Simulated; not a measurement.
## GaN (F-43m): ε0 across the axis, mean against strain, fitted and tested on a withheld row

System: GaN (F-43m), 1 N and 1 Ga in the cell. From the study “GaN (F-43m) under biaxial strain in the (001) plane”.

Method: DFT PBE, scalar-relativistic, plane waves, PAW; PAW set soft_1. Settings shared by all rows: cutoff 420 eV. Only the zone centre was solved, so an instability at another wavevector cannot show here.

Stress is positive in compression; energies are extrapolated to zero smearing, and E0 is that at rest; the axis is the normal of the plane; the edges not held and the atoms are relaxed in each cell.

The table, with one value held back:

| strain (%) | ε0 across the axis, mean |
| --- | --- |
| -4 | 10.385 |
| -3 | 10.501 |
| -2 | 10.642 |
| -1 | 10.808 |
| 0 | 11.000 |
| 1 | 11.222 |
| 2 | ? |
| 3 | 11.763 |
| 4 | 12.091 |

Q: What ε0 across the axis, mean should the row at strain = 2 % hold? Fit a suitable law to the other rows.

**Law.** No simple law fixes how ε0 follows the strain; it is smooth while the state stays the same, so a cubic is fitted. In symbols, ε0 = c0 + c1 x + c2 x² + c3 x³, x in %.

**Fit.** Least squares on 8 rows gives c0 = 10.9996, c1 = 0.20669, c2 = 0.014853 and c3 = 4.0917e-4.

| strain (%) | computed | fit | computed − fit |
| --- | --- | --- | --- |
| -4 | 10.385 | 10.3843 | 0.0007 |
| -3 | 10.501 | 10.5022 | -0.0012 |
| -2 | 10.642 | 10.6424 | -0.0004 |
| -1 | 10.808 | 10.8074 | 0.0006 |
| 0 | 11.000 | 10.9996 | 0.0004 |
| 1 | 11.222 | 11.2216 | 0.0004 |
| 3 | 11.763 | 11.7644 | -0.0014 |
| 4 | 12.091 | 12.0902 | 0.0008 |

At zero strain ε0 changes by 1.88 % for each percent of strain.

**Prediction.** At strain = 2 % the law predicts 11.4757. The computed value is 11.474, 0.0017 below the prediction (under 0.1 % of it). The row lies between fitted rows, so this is an interpolation. The miss is 2 times the rms residual of the fit, 0.0008.

Wall times in the study that this comes from, which may hold more runs than are used here (PBE, GaN, 2 atoms, cutoff 420 eV), all on 4 threads of Arm Neoverse V2, shared host:

| run | k-mesh | runs | wall time |
| --- | --- | --- | --- |
| cell relaxation | 10×10×10 | 1 | 3.2 s |
| cell relaxation | 16×16×16 | 9 | 2.5 to 14 s each |
| DFPT phonons | 16×16×16 | 9 | 37 s to 2.3 min each |

[Hosts, paths, dates, database ids (printed as entryN), source tags and the programs' standing remarks are cut or masked in the printed files.]
